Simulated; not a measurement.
# ZrO2 (P4_2/nmc): mode 18 B2u against volume, fitted and tested on a withheld row

System: ZrO2 (P4_2/nmc), 4 O and 2 Zr in the cell. From the study “ZrO2 (P4_2/nmc): zone-centre modes under pressure”.

Method: DFT LDA, scalar-relativistic, plane waves, PAW; PAW set soft_1. Settings shared by all rows: cutoff 420 eV. These are harmonic frequencies at zero temperature: anharmonic shifts, linewidths and thermal expansion are left out. The PAW files were made for PBE; the program adapts parts of them to the functional of the run, but their partial waves stay those of PBE, an approximation that was not tested in this session. Only the zone centre was solved, so an instability at another wavevector cannot show here.

Without the LO-TO term; each mode is tracked from rest by its pattern, and modes that stay within 0.3 cm⁻¹ of each other stand once; shape and atoms are relaxed in each cell where symmetry leaves them free.

The table, with one value held back:

```csv
volume (Å³/atom),mode 18 B2u (cm⁻¹)
9.707,765.6
9.9227,742.7
10.138,720.7
10.354,699.6
10.57,679.3
10.678,669.5
10.786,?
11.001,641.4
11.217,623.8
11.433,606.8
```

Choose a law, fit it, and give the withheld mode 18 B2u (volume = 10.786 Å³/atom).

**Law.** A mode obeys ln ω = const − γ ln V where its Grüneisen parameter γ is constant; over this range γ drifts, so a cubic in u = ln(V/10.678) is fitted. In symbols, ln ω = c0 + c1 u + c2 u² + c3 u³, with mode 18 B2u in cm⁻¹.

**Fit.** Least squares on 9 rows gives c0 = 6.5065, c1 = -1.4315, c2 = -0.17063 and c3 = 0.87861.

```csv
volume (Å³/atom),ln ω,computed,fit,computed − fit
9.707,6.6407,765.6,765.60,0.00
9.9227,6.6103,742.7,742.67,0.03
10.138,6.5802,720.7,720.69,0.01
10.354,6.5505,699.6,699.54,0.06
10.57,6.5211,679.3,679.28,0.02
10.678,6.5065,669.5,669.48,0.02
11.001,6.4637,641.4,641.44,-0.04
11.217,6.4358,623.8,623.72,0.08
11.433,6.4082,606.8,606.79,0.01
```

At u = 0 the slope gives γ = −c1 = 1.43, and γ changes by −2 c2 = 0.341 per unit of ln V.

**Prediction.** At volume = 10.786 Å³/atom, the fit gives ln ω = 6.4921, so the law predicts 659.89 cm⁻¹. The computed value is 660.0 cm⁻¹, 0.11 above the prediction (under 0.1 % of it). The row lies between fitted rows, so this is an interpolation.

Wall times in the study that this comes from, which may hold more runs than are used here (LDA, ZrO2, 6 atoms, cutoff 420 eV), all on 8 threads of Arm Neoverse V1, shared host:

| run | k-mesh | runs | wall time |
| --- | --- | --- | --- |
| cell relaxation | 6×6×6 | 1 | 6.9 s |
| cell relaxation | 8×8×6 | 10 | 2.3 to 8.6 s each |
| DFPT phonons and Raman tensors | 8×8×6 | 1 | 2.3 min |
| DFPT phonons | 8×8×6 | 9 | 47 to 59 s each |

[Logs are printed without paths, hosts, clocks, repeated set-up lines and the standing remarks that a program may print on its own settings, such as how far it seeks lower states.]

[Hosts, paths, dates, database ids (printed as entryN), source tags and the programs' standing remarks are cut or masked in the printed files.]
